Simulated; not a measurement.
## Charge state −1 of Sr_Mg in MgF2 (P4_2/mnm)

How does the lattice of MgF2 (P4_2/mnm) respond to Sr_Mg at charge −1, and which states lie at the filling edge? The model is a cell of 72 host atoms with 1 Mg taken out and 1 Sr put in.

Program: an electronic-structure code. Level of theory: plane-wave PAW DFT, PBEsol; relaxation and single points of a defect supercell at fixed charge in a uniform background. Results are calculated unless marked as measured.

### Step 1. Starting point

The cell holds 72 atoms: 23 Mg, 48 F and 1 Sr. Cell: a = 9.279 Å, b = 9.279 Å, c = 9.191 Å, α = 90.0°, β = 90.0°, γ = 90.0°. It derives from MgF2 (space group P4_2/mnm). Nearest the centre at fractional (0.500, 0.500, 0.667): Sr68 at 0.00 Å, F15 at 1.99 Å, F71 at 1.99 Å, F28 at 2.00 Å, F54 at 2.00 Å, F34 at 2.00 Å, F48 at 2.00 Å, Mg62 at 3.06 Å. The cell carries charge −1.

Known beforehand: the electronic dielectric constant, (2.03, 2.03, 2.06), and the static one, (5.73, 5.73, 4.84), from a response run on this crystal (DFPT, PBEsol) at that run's own cell.

The cell's shortest repeat is 9.2 Å.

Spin is on, and the cell's moment is fixed at 1 μB.

### Step 2. Geometry, PBEsol

Each atom starts 0.05 Å or so off its site in a random direction: a symmetric start keeps its symmetry, and would miss off-centre moves and Jahn–Teller distortions. Forces are taken at one point at (¼, ¼, ¼). The cell holds 1 electron more than the neutral one, with a uniform background that keeps it neutral on the whole. The electron count is odd, so at least one spin is unpaired; this run locks the moment at 1 μB.

Contents of qm1_M1.relax/input.yaml:

```yaml
crystal:
  lattice:
    - [9.27873723, 0.0, 0.0]
    - [0.0, 9.27873723, 0.0]
    - [0.0, 0.0, 9.19092355]
  atoms:
    - { symbol: Mg, position: [0.25, 0.25, 0.16666667] }
    - { symbol: Mg, position: [0.0, 0.0, 0.0] }
    - { symbol: F, position: [0.34826869, 0.34826869, 0.0] }
    - { symbol: F, position: [0.40173131, 0.09826869, 0.16666667] }
    - { symbol: F, position: [0.15173131, 0.15173131, 0.0] }
    - { symbol: F, position: [0.09826869, 0.40173131, 0.16666667] }
    - { symbol: Mg, position: [0.25, 0.25, 0.5] }
    - { symbol: Mg, position: [0.0, 0.0, 0.33333333] }
    - { symbol: F, position: [0.34826869, 0.34826869, 0.33333333] }
    - { symbol: F, position: [0.40173131, 0.09826869, 0.5] }
    - { symbol: F, position: [0.15173131, 0.15173131, 0.33333333] }
    - { symbol: F, position: [0.09826869, 0.40173131, 0.5] }
    - { symbol: Mg, position: [0.25, 0.25, 0.83333333] }
    - { symbol: Mg, position: [0.0, 0.0, 0.66666667] }
    - { symbol: F, position: [0.34826869, 0.34826869, 0.66666667] }
    - { symbol: F, position: [0.40173131, 0.09826869, 0.83333333] }
    - { symbol: F, position: [0.15173131, 0.15173131, 0.66666667] }
    - { symbol: F, position: [0.09826869, 0.40173131, 0.83333333] }
    - { symbol: Mg, position: [0.25, 0.75, 0.16666667] }
    - { symbol: Mg, position: [0.0, 0.5, 0.0] }
    - { symbol: F, position: [0.34826869, 0.84826869, 0.0] }
    - { symbol: F, position: [0.40173131, 0.59826869, 0.16666667] }
    - { symbol: F, position: [0.15173131, 0.65173131, 0.0] }
    - { symbol: F, position: [0.09826869, 0.90173131, 0.16666667] }
    - { symbol: Mg, position: [0.25, 0.75, 0.5] }
    - { symbol: Mg, position: [0.0, 0.5, 0.33333333] }
    - { symbol: F, position: [0.34826869, 0.84826869, 0.33333333] }
    - { symbol: F, position: [0.40173131, 0.59826869, 0.5] }
    - { symbol: F, position: [0.15173131, 0.65173131, 0.33333333] }
    - { symbol: F, position: [0.09826869, 0.90173131, 0.5] }
    - { symbol: Mg, position: [0.25, 0.75, 0.83333333] }
    - { symbol: Mg, position: [0.0, 0.5, 0.66666667] }
    - { symbol: F, position: [0.34826869, 0.84826869, 0.66666667] }
    - { symbol: F, position: [0.40173131, 0.59826869, 0.83333333] }
    - { symbol: F, position: [0.15173131, 0.65173131, 0.66666667] }
    - { symbol: F, position: [0.09826869, 0.90173131, 0.83333333] }
    - { symbol: Mg, position: [0.75, 0.25, 0.16666667] }
    - { symbol: Mg, position: [0.5, 0.0, 0.0] }
    - { symbol: F, position: [0.84826869, 0.34826869, 0.0] }
    - { symbol: F, position: [0.90173131, 0.09826869, 0.16666667] }
    - { symbol: F, position: [0.65173131, 0.15173131, 0.0] }
    - { symbol: F, position: [0.59826869, 0.40173131, 0.16666667] }
    - { symbol: Mg, position: [0.75, 0.25, 0.5] }
    - { symbol: Mg, position: [0.5, 0.0, 0.33333333] }
    - { symbol: F, position: [0.84826869, 0.34826869, 0.33333333] }
    - { symbol: F, position: [0.90173131, 0.09826869, 0.5] }
    - { symbol: F, position: [0.65173131, 0.15173131, 0.33333333] }
    - { symbol: F, position: [0.59826869, 0.40173131, 0.5] }
    - { symbol: Mg, position: [0.75, 0.25, 0.83333333] }
    - { symbol: Mg, position: [0.5, 0.0, 0.66666667] }
    - { symbol: F, position: [0.84826869, 0.34826869, 0.66666667] }
    - { symbol: F, position: [0.90173131, 0.09826869, 0.83333333] }
    - { symbol: F, position: [0.65173131, 0.15173131, 0.66666667] }
    - { symbol: F, position: [0.59826869, 0.40173131, 0.83333333] }
    - { symbol: Mg, position: [0.75, 0.75, 0.16666667] }
    - { symbol: Mg, position: [0.5, 0.5, 0.0] }
    - { symbol: F, position: [0.84826869, 0.84826869, 0.0] }
    - { symbol: F, position: [0.90173131, 0.59826869, 0.16666667] }
    - { symbol: F, position: [0.65173131, 0.65173131, 0.0] }
    - { symbol: F, position: [0.59826869, 0.90173131, 0.16666667] }
    - { symbol: Mg, position: [0.75, 0.75, 0.5] }
    - { symbol: Mg, position: [0.5, 0.5, 0.33333333] }
    - { symbol: F, position: [0.84826869, 0.84826869, 0.33333333] }
    - { symbol: F, position: [0.90173131, 0.59826869, 0.5] }
    - { symbol: F, position: [0.65173131, 0.65173131, 0.33333333] }
    - { symbol: F, position: [0.59826869, 0.90173131, 0.5] }
    - { symbol: Mg, position: [0.75, 0.75, 0.83333333] }
    - { symbol: Sr, position: [0.5, 0.5, 0.66666667] }
    - { symbol: F, position: [0.84826869, 0.84826869, 0.66666667] }
    - { symbol: F, position: [0.90173131, 0.59826869, 0.83333333] }
    - { symbol: F, position: [0.65173131, 0.65173131, 0.66666667] }
    - { symbol: F, position: [0.59826869, 0.90173131, 0.83333333] }
  host:
    repeats: [2, 2, 3]
    atoms:
      - { symbol: Mg, position: [0.5, 0.5, 0.5] }
      - { symbol: Mg, position: [0.0, 0.0, 0.0] }
      - { symbol: F, position: [0.69653738, 0.69653738, 0.0] }
      - { symbol: F, position: [0.80346262, 0.19653738, 0.5] }
      - { symbol: F, position: [0.30346262, 0.30346262, 0.0] }
      - { symbol: F, position: [0.19653738, 0.80346262, 0.5] }
total_charge: -1
basis:
  ecutwfc: 420
  xc_grid: 2
hamiltonian:
  xc: pbesol
  pseudopotentials: { kind: paw, paw: { folder: soft_1 }, xc_functional: pbe }
kpoints:
  mp_grid: { grid: [1, 1, 1], shift: [0.25, 0.25, 0.25] }
magnetization:
  spin_polarized: true
  initial_magnetization: 1
  spin_locking: { lock_magnetization: hard }
scf:
  occupations: { method: fixed }
  max_iter: 60
output:
  forces: true
  charged_corrections:
    epsilon: [2.03, 2.03, 2.06]
    static_epsilon: [5.73, 5.73, 4.84]
    defect_position: [0.5, 0.5, 0.666667]
relax:
  f_tol: 0.02
  max_steps: 80
  random_displacement: { amplitude: 0.05, seed: 2998 }
checkpoint:
  write: "../qm1_M1.relax.run"
  compress: false
  write_wavefunctions: true
  write_every: 100000
```

Started as:

```
$ dft run input.yaml --threads 4 --pin off --max-ram 7536MiB --backend cpu --events-out ev --progress --plain --runs-dir out
```

Numbers of over 12 decimals in the logs are rounded to 6 here.

Log:

```text
[... repeated set-up lines and file paths are left out, and long positions are rounded to six places ...]
Engine: dft, aarch64-unknown-linux-gnu
Pseudopotentials: kind: paw
Pseudopotential: Mg, paw, valence charge 10, recommended cutoff 420 eV (normal), soft_1/Mg.paw
Pseudopotential: F, paw, valence charge 7, recommended cutoff 420 eV (normal), soft_1/F.paw
Pseudopotential: Sr, paw, valence charge 10, recommended cutoff 420 eV (normal), soft_1/Sr.paw
Functional definition: PBEsol
  exchange = pbesol_x
  correlation = pbesol_c
Crystal: 72 atoms, lattice volume = 791.292 Å³
Basis set: ecut = 420 eV, 15483 PW (Γ), exchange–correlation on 128×128×128 points (8 copies of the dense FFT grid, shifted against one another)
Bands: 361, of which v1, the nominal top of the filled ones, is band 289 counted from 1 (288 counted from 0)
Symmetry: 1 space group operations
k-points: 1
Non-local potential: Mg, projectors of the file, l = 0: 3, l = 1: 2, l = 2: 1
Non-local potential: F, projectors of the file, l = 0: 2, l = 1: 2, l = 2: 1
Non-local potential: Sr, projectors of the file, l = 0: 3, l = 1: 2, l = 2: 2
PAW form: soft (Blöchl's): semilocal exchange-correlation on the pseudo side does not see the compensation charge
PAW frozen core: Mg, regenerated for the run's functional, and the local potential with it (the file was generated under x = pbe(κ = 0.804, μ = 0.219515), c = pbe(β = 0.066725))
PAW frozen core: F, regenerated for the run's functional, and the local potential with it (the file was generated under x = pbe(κ = 0.804, μ = 0.219515), c = pbe(β = 0.066725))
PAW frozen core: Sr, regenerated for the run's functional, and the local potential with it (the file was generated under x = pbe(κ = 0.804, μ = 0.219515), c = pbe(β = 0.066725))
PAW one-centre angular grid: Mg, 110 points (default); XC on 64 Gauss nodes
PAW one-centre angular grid: F, 110 points (default); XC on 64 Gauss nodes
PAW one-centre angular grid: Sr, 110 points (default); XC on 64 Gauss nodes
Initial density: superposition of atomic densities (chi_scale 0.1, normalization cell, long waves kept (reshape's long-wave potential 0.16 eV rms))
Starting moments: Σ|m| = 1 μB on 72 of 72 sites
Initial wavefunctions: pseudopotential atomic-orbital guess
Functional: x = pbesol(κ = 0.804, μ = 0.123457), c = pbesol(β = 0.046)
SCF iter   1: F=—  HF=-86024.775312 eV  |F-HF|=—  |Δ(HF+E_count)|=         —  Δρ=5.97e-2 (↑5.86e-2 ↓5.97e-2)  dr2=8.22e1  dr2_m=1.30e-2  M=1.000 μB ∫|m|=1.001 μB  β_m=0.30  ethr=3.10e-3  ⟨swp⟩=7.0  Hψ=2770  notcnv=0  defer=132
preconditioner: auto → Resta (q_TF=auto, 2.588 Å⁻¹)  ε∞=3.7  [insulator: Δε(μ)=0.826 eV  Ē_g=13.635 eV  n_scr=250 (ndim 8)  ℏωp=22.4 eV  f_vac=0.003  ε∞_Penn≈3.7]
spin=Collinear: Resta preconditioning applied to the charge; magnetization (m = ρ↑ − ρ↓) channel mixes plain (no charge-response kernel on spin).
SCF iter   2: F=—  HF=-86006.134009 eV  |F-HF|=—  |Δ(HF+E_count)|=    1.86e1  Δρ=3.45e-2 (↑3.33e-2 ↓3.45e-2)  dr2=3.25e1  dr2_m=6.94e-3  M=1.000 μB ∫|m|=1.003 μB  β_m=0.49  ethr=3.10e-3  ⟨swp⟩=2.0  Hψ=1316  notcnv=0  defer=138
SCF iter   3: F=—  HF=-85996.776848 eV  |F-HF|=—  |Δ(HF+E_count)|=    9.36e0  Δρ=1.04e-2 (↑9.98e-3 ↓1.04e-2)  dr2=4.41e0  dr2_m=1.08e-3  M=1.000 μB ∫|m|=1.011 μB  β_m=0.64  ethr=3.10e-3  ⟨swp⟩=3.0  Hψ=1318  notcnv=0  defer=139
SCF iter   4: F=—  HF=-85995.552270 eV  |F-HF|=—  |Δ(HF+E_count)|=    1.22e0  Δρ=2.57e-3 (↑2.52e-3 ↓2.57e-3)  dr2=2.35e-1  dr2_m=9.68e-5  M=1.000 μB ∫|m|=1.019 μB  β_m=0.75  ethr=7.64e-4  ⟨swp⟩=2.0  Hψ=1174  notcnv=0  defer=139
SCF iter   5: F=—  HF=-85995.552218 eV  |F-HF|=—  |Δ(HF+E_count)|=   5.13e-5  Δρ=8.91e-4 (↑8.88e-4 ↓8.91e-4)  dr2=2.07e-2  dr2_m=7.43e-6  M=1.000 μB ∫|m|=1.020 μB  β_m=0.85  ethr=4.07e-5  ⟨swp⟩=3.0  Hψ=987  notcnv=0  defer=141
SCF iter   6: F=—  HF=-85995.563076 eV  |F-HF|=—  |Δ(HF+E_count)|=   1.09e-2  Δρ=5.51e-4 (↑5.47e-4 ↓5.51e-4)  dr2=5.40e-3  dr2_m=5.00e-7  M=1.000 μB ∫|m|=1.019 μB  β_m=0.76  ethr=3.59e-6  ⟨swp⟩=2.0  Hψ=984  notcnv=0  defer=141
SCF iter   7: F=—  HF=-85995.564606 eV  |F-HF|=—  |Δ(HF+E_count)|=   1.53e-3  Δρ=1.29e-4 (↑1.29e-4 ↓1.25e-4)  dr2=3.80e-4  dr2_m=2.26e-7  M=1.000 μB ∫|m|=1.019 μB  β_m=0.84  ethr=9.35e-7  ⟨swp⟩=2.0  Hψ=1117  notcnv=0  defer=141
SCF iter   8: F=—  HF=-85995.564918 eV  |F-HF|=—  |Δ(HF+E_count)|=   3.12e-4  Δρ=2.56e-5 (↑2.56e-5 ↓2.49e-5)  dr2=1.83e-5  dr2_m=1.19e-8  M=1.000 μB ∫|m|=1.019 μB  β_m=0.92  ethr=6.59e-8  ⟨swp⟩=2.0  Hψ=980  notcnv=0  defer=141
SCF iter   9: F=-85995.564936 eV  HF=-85995.564941 eV  |F-HF|=5.34e-6  |Δ(HF+E_count)|=   2.27e-5  Δρ=2.15e-5 (↑2.15e-5 ↓2.13e-5)  dr2=8.06e-6  dr2_m=8.72e-10  M=1.000 μB ∫|m|=1.019 μB  ethr=1.73e-9  ⟨swp⟩=4.0  Hψ=2229  notcnv=0
SCF 1 converged in 9 iterations: F = -85995.564936 eV  dr2 = 8.06e-6
  greatest PAW one-centre occupation: 1.000 electrons in one spin orbital (limit 2), on the Mg atom at site 12 (counted from 0), in its partial waves of l = 0
relax step   1: F+E_penalty+E_count = -85995.56493568 eV  Δ(F+E_penalty+E_count) = +0.000e0 eV  max|allowed force component| = 5.814e0 eV/Å  Δτ_max = 0.0000 Å  (9 SCF iters, dr2 threshold 1.00e-5 eV, accepted)
[... the SCF cycles and remarks between the steps are left out from here to the last step ...]
relax step   2: F+E_penalty+E_count = -85999.70592259 eV  Δ(F+E_penalty+E_count) = -4.141e0 eV  max|allowed force component| = 1.857e0 eV/Å  Δτ_max = 0.1985 Å  (5 SCF iters, dr2 threshold 1.00e-4 eV, accepted)
relax step   3: F+E_penalty+E_count = -86000.74150492 eV  Δ(F+E_penalty+E_count) = -1.036e0 eV  max|allowed force component| = 1.981e-1 eV/Å  Δτ_max = 0.1586 Å  (6 SCF iters, dr2 threshold 1.00e-4 eV, accepted)
relax step   4: F+E_penalty+E_count = -86000.77864211 eV  Δ(F+E_penalty+E_count) = -3.714e-2 eV  max|allowed force component| = 4.323e-2 eV/Å  Δτ_max = 0.0298 Å  (6 SCF iters, dr2 threshold 2.45e-6 eV, accepted)
SCF iter   1: F=—  HF=-86000.777225 eV  |F-HF|=—  |Δ(HF+E_count)|=         —  Δρ=1.88e-4 (↑1.84e-4 ↓1.88e-4)  dr2=4.74e-4  dr2_m=4.10e-7  M=1.000 μB ∫|m|=1.017 μB  β_m=0.30  ethr=8.87e-7  ⟨swp⟩=4.0  Hψ=1401  notcnv=0  defer=141
SCF iter   2: F=—  HF=-86000.777181 eV  |F-HF|=—  |Δ(HF+E_count)|=   4.49e-5  Δρ=1.34e-4 (↑1.31e-4 ↓1.34e-4)  dr2=2.46e-4  dr2_m=1.99e-7  M=1.000 μB ∫|m|=1.017 μB  β_m=0.65  ethr=8.21e-8  ⟨swp⟩=1.0  Hψ=772  notcnv=0  defer=138
SCF iter   3: F=—  HF=-86000.777136 eV  |F-HF|=—  |Δ(HF+E_count)|=   4.46e-5  Δρ=1.12e-5 (↑1.09e-5 ↓1.12e-5)  dr2=2.09e-6  dr2_m=2.06e-9  M=1.000 μB ∫|m|=1.017 μB  β_m=0.68  ethr=4.26e-8  ⟨swp⟩=2.5  Hψ=1089  notcnv=0  defer=132
SCF iter   4: F=—  HF=-86000.779003 eV  |F-HF|=—  |Δ(HF+E_count)|=   1.87e-3  Δρ=5.15e-6 (↑5.15e-6 ↓5.12e-6)  dr2=4.00e-7  dr2_m=5.44e-10  M=1.000 μB ∫|m|=1.017 μB  β_m=0.72  ethr=3.63e-10  ⟨swp⟩=2.0  Hψ=1109  notcnv=0  defer=132
SCF iter   5: F=-86000.779003 eV  HF=-86000.779003 eV  |F-HF|=1.11e-8  |Δ(HF+E_count)|=   1.37e-7  Δρ=1.25e-6 (↑1.24e-6 ↓1.25e-6)  dr2=4.17e-8  dr2_m=3.55e-11  M=1.000 μB ∫|m|=1.017 μB  ethr=1.73e-11  ⟨swp⟩=4.0  Hψ=2173  notcnv=0
SCF 5 converged in 5 iterations: F = -86000.779003 eV  dr2 = 4.17e-8
relax step   5: F+E_penalty+E_count = -86000.77900341 eV  Δ(F+E_penalty+E_count) = -3.613e-4 eV  max|allowed force component| = 1.444e-3 eV/Å  Δτ_max = 0.0038 Å  (5 SCF iters, accepted)
NSCF: frozen V_eff on 1 k-points
the band table was solved once a step of the walk had ended and its energy, with any forces and stress, was formed, with the checks that follow a solve (3050 applications of the Hamiltonian). They found nothing against the state; [...]
SCF converged after 5 iterations
Magnetization: 1.0000 μB (289.0000 up, 288.0000 down)
Absolute magnetization: 1.0199 μB (∫|ρ↑−ρ↓|, with the PAW one-centre terms)
Spin contamination: 0.0002 ħ² per cell (⟨S²⟩ above its minimum at these occupations)
Per-site moments (μB) at R_I (Å): [(0.00351366, 0.819066), (0.00343448, 0.812254), (0.00230317, 0.821031), [... 69 left out ...]
Free energy (F): -86000.779003 eV
Harris-Foulkes:  -86000.779003 eV  (|F-HF|=1.11e-8)
Internal energy: -86000.779003 eV  (E = F + TS)
E sigma→0 (E₀):  -86000.779003 eV
Fermi energy:    9.896543 (↑ 9.896543, ↓ 2.368861) eV
--- Per-component energies (eV) ---
  E_band       = -9509.255918
  E_kinetic    = 11442.723546
  E_local      = -65535.654054  (includes V_loc(G=0)·N_el)
  E_nonlocal   = 8932.528243
  E_hartree    = 22933.139117
  E_xc         = -4470.580406
  E_vxc        = -5705.939603  (∫ρ·V_xc dr)
  E_paw        = -18824.413402  (= ΣΔE_a)
  E_vpaw       = -4509.225056  (= ΣTr[D̂ρ^β])
  E_aug_tail   = 0.028793  (compensation charges beyond the density's cutoff)
  E_ewald      = -40482.076270
  E_core_change = 3.525429  (= ΣΔE_core)
  E_smearing   = -0.000000  (= −TS)
  E_closure    = -0.000000  (closes the sum)
  E_deformation_potential = -13.207390  (in the stress; not in F)
  Σ components = -86000.779003   (vs F -86000.779003, Δ=0.00e0)
--- Forces (eV/Å), atoms counted from 1 ---
  atom   1  Mg    -0.00011363     0.00019776    -0.00029332
  atom   2  Mg    -0.00050079    -0.00049293     0.00038309
  [... 12 atoms left out ...]
  atom  15  F      0.00033564    -0.00042665    -0.00009280
  [... 12 atoms left out ...]
  atom  28  F      0.00037118     0.00021165     0.00027107
  [... 5 atoms left out ...]
  atom  34  F     -0.00019457     0.00028905    -0.00071317
  atom  35  F     -0.00028397    -0.00001379    -0.00029404
  [... 12 atoms left out ...]
  atom  48  F      0.00015228    -0.00045826     0.00066191
  [... 5 atoms left out ...]
  atom  54  F     -0.00043291    -0.00034776    -0.00106910
  [... 1 atom left out ...]
  atom  56  Mg     0.00021301     0.00034923     0.00144405
  [... 5 atoms left out ...]
  atom  62  Mg     0.00039870     0.00040710    -0.00127499
  [... 5 atoms left out ...]
  atom  68  Sr     0.00051209    -0.00009118     0.00031481
  [... 2 atoms left out ...]
  atom  71  F     -0.00037047    -0.00001422     0.00000774
  [... 1 atom left out ...]
  max |Σ_I F_I| component: 2.45e-5 eV/Å
--- Charged-cell corrections in eV (Makov–Payne, q = -1.000 e, ε = [5.730, 5.730, 4.840]) ---
  F (periodic)     = -86000.779003  (uncorrected; the corrections below are reported, never added to it)
  E_corr1          = +0.406973  (monopole, q²α_M/2ε̄L, of the cell on which ε is isotropic)
  F Makov-Payne    = -86000.372031  (F + E_corr1; no measured alignment; for a localised charge, not one spread in a band: unchecked)
  no potential alignment in this run, which stands beside a crystal: run the host's input off dft write-host-input, and read the two finished runs by dft place-levels (neither reads a slab, a wire or a sheet, whose cell leaves a vacuum)
--- Band table (eV) ---
  k-point 0 ↑: bands = ["-68.0597", "-68.0595", "-67.9689", "-67.9676", [... 353 left out ...] "17.9768", "17.9944", "18.0351", "18.0681"]
  k-point 0 ↓: bands = ["-68.0550", "-68.0549", "-67.9654", "-67.9640", [... 353 left out ...] "18.0364", "18.0563", "18.1079", "18.1205"]
--- Relaxed structure (5 steps of the walk, 5 accepted, 0 SCFs on fresh bases) ---
  F+E_penalty+E_count = -86000.77900341 eV   max|allowed force component| = 1.444e-3 eV/Å
  atoms:
    - { symbol: Mg, position: [0.251702, 0.251427, 0.167125] }
    - { symbol: Mg, position: [0.000565, 4.9778538464806296e-5, 0.002499] }
    [... 12 atoms left out ...]
    - { symbol: F, position: [0.328931, 0.329454, 0.667062] }
    [... 12 atoms left out ...]
    - { symbol: F, position: [0.392905, 0.607335, 0.469871] }
    [... 5 atoms left out ...]
    - { symbol: F, position: [0.393132, 0.607552, 0.864504] }
    - { symbol: F, position: [0.158047, 0.648244, 0.667233] }
    [... 12 atoms left out ...]
    - { symbol: F, position: [0.608415, 0.392030, 0.468451] }
    [... 5 atoms left out ...]
    - { symbol: F, position: [0.608651, 0.392250, 0.865920] }
    [... 1 atom left out ...]
    - { symbol: Mg, position: [0.500391, 0.500241, 0.009587] }
    [... 5 atoms left out ...]
    - { symbol: Mg, position: [0.500310, 0.500172, 0.324777] }
    [... 5 atoms left out ...]
    - { symbol: Sr, position: [0.501743, 0.498825, 0.667186] }
    [... 2 atoms left out ...]
    - { symbol: F, position: [0.671078, 0.671676, 0.667317] }
    [... 1 atom left out ...]
```

The job ended after 2.4 min (4 threads of Arm Neoverse V1, shared host; peak memory 3.2 GiB; 9.3 min of CPU time).

Step by step:

| step | energy less that of the first step (eV) | largest force component (eV/Å) |
| --- | --- | --- |
| 1 | 0.0000 | 5.8137 |
| 2 | -4.1410 | 1.8570 |
| 3 | -5.1766 | 0.1981 |
| 4 | -5.2137 | 0.0432 |
| 5 | -5.2141 | 0.0014 |

The atoms that moved most (Å, from the sites as typed, ahead of the random displacement, the mean shift of all atoms taken out):

| atom | dx | dy | dz | length |
| --- | --- | --- | --- | --- |
| F54 | 0.092 | -0.089 | 0.295 | 0.321 |
| F48 | 0.090 | -0.091 | -0.295 | 0.321 |
| F28 | -0.086 | 0.083 | -0.282 | 0.306 |
| F34 | -0.084 | 0.085 | 0.282 | 0.306 |
| F71 | 0.175 | 0.184 | 0.001 | 0.254 |
| F15 | -0.184 | -0.175 | -0.001 | 0.254 |
| Mg67 | 0.074 | 0.077 | 0.030 | 0.110 |
| Mg7 | -0.076 | -0.074 | -0.030 | 0.110 |

The largest force component ends at 0.0014 eV/Å, within the tolerance of 0.02 eV/Å. The energy fell by 5.21 eV, counted from the randomly displaced start.

Neighbours of Sr68 at the end:

| atom | distance (Å) |
| --- | --- |
| F15 | 2.245 |
| F71 | 2.245 |
| F48 | 2.302 |
| F54 | 2.302 |
| F34 | 2.307 |
| F28 | 2.307 |
| Mg56 | 3.147 |
| Mg62 | 3.147 |

(Part 1 of 2 ends here.)

[Logs are printed without paths, hosts, clocks, repeated set-up lines and the standing remarks that a program may print on its own settings, such as how far it seeks lower states.]

[Hosts, paths, dates, database ids (printed as entryN), source tags and the programs' standing remarks are cut or masked in the printed files.]

[A defect's name tells the site on which it was built; relaxed atoms can leave that site.]

[For some hosts the program warned that the k-mesh of the response run may be too coarse for force constants and the static dielectric constant; such warnings are not shown here.]
